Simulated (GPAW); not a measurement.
KI (Fm-3m), treated twice.

Symmetry: Fm-3m, No. 225, cubic system. Conventional cell: a = 7.066 Å, b = 7.066 Å, c = 7.066 Å, α = 90.00°, β = 90.00°, γ = 90.00°. K has 6 I at 3.53 Å nearest. Nearest to I lie 6 K at 3.53 Å. Farther neighbours and most contacts between anions are not listed.

```cif
data_structure
_symmetry_space_group_name_H-M 'P 1'
_symmetry_Int_Tables_number 1
_cell_length_a 4.9961
_cell_length_b 4.9961
_cell_length_c 4.9961
_cell_angle_alpha 60.000
_cell_angle_beta 60.000
_cell_angle_gamma 60.000
_cell_volume 88.18
loop_
_atom_site_label
_atom_site_type_symbol
_atom_site_fract_x
_atom_site_fract_y
_atom_site_fract_z
_atom_site_occupancy
K1 K 0.00000 0.00000 0.00000 1
I2 I 0.50000 0.50000 0.50000 1
```

The cell and positions come from the Crystallography Open Database and are kept as given unless a step says otherwise. Spin-orbit coupling is left out unless a run names it.

The first (GPAW, G0W0 on PBE, PAW, 4×4×4 mesh, 463 bands, screening to 175 eV, Godby-Needs plasmon pole) moved the gap on the mesh from 3.98 eV to 6.14 eV.

What gap does the second give (GPAW, G0W0 on PBE, PAW, 4×4×4 mesh, 463 bands, screening to 175 eV, full frequency, Hilbert transform)?

6.19 eV, that is +0.05 eV from the first. These two treatments agree here; that need not hold for other pole counts or grids.

These stock PAW sets were not made for GW; the filled d or f shell of I lies in the frozen core, which bears on start and correction.

In the G0W0 run levels were corrected at 1 k point alone, so a gap called «on the mesh» is the least over those, and an edge elsewhere would be missed.

Measured cost of this study's runs, whether or not they are used above (GPAW, PBE, KI, 2 atoms, k-mesh 4×4×4, cutoff 450 eV), all on 4 MPI ranks of Arm Neoverse V2, shared host:

| run | bands | screening cutoff | frequencies | wall time |
| --- | --- | --- | --- | --- |
| states at fixed density | 473 | – | – | 20 s |
| G0W0 | 463 | 175 eV | plasmon pole | 3.9 min |
| G0W0 | 463 | 175 eV | full frequency | 14 min |

Each time is that of one step. Some steps read the files of earlier runs, which need not all be listed here.

[Paths, hosts, dates, memory and timing lines, banners, echoed tables and standing remarks are left out of the program output.]

[Logs are printed without paths, hosts, clocks, repeated set-up lines and the standing remarks that a program may print on its own settings, such as how far it seeks lower states.]

[Runs of the session that timed out or met a known fault of the program may be left out.]

[Hosts, paths, dates, database ids (printed as entryN), source tags and the programs' standing remarks are cut or masked in the printed files.]
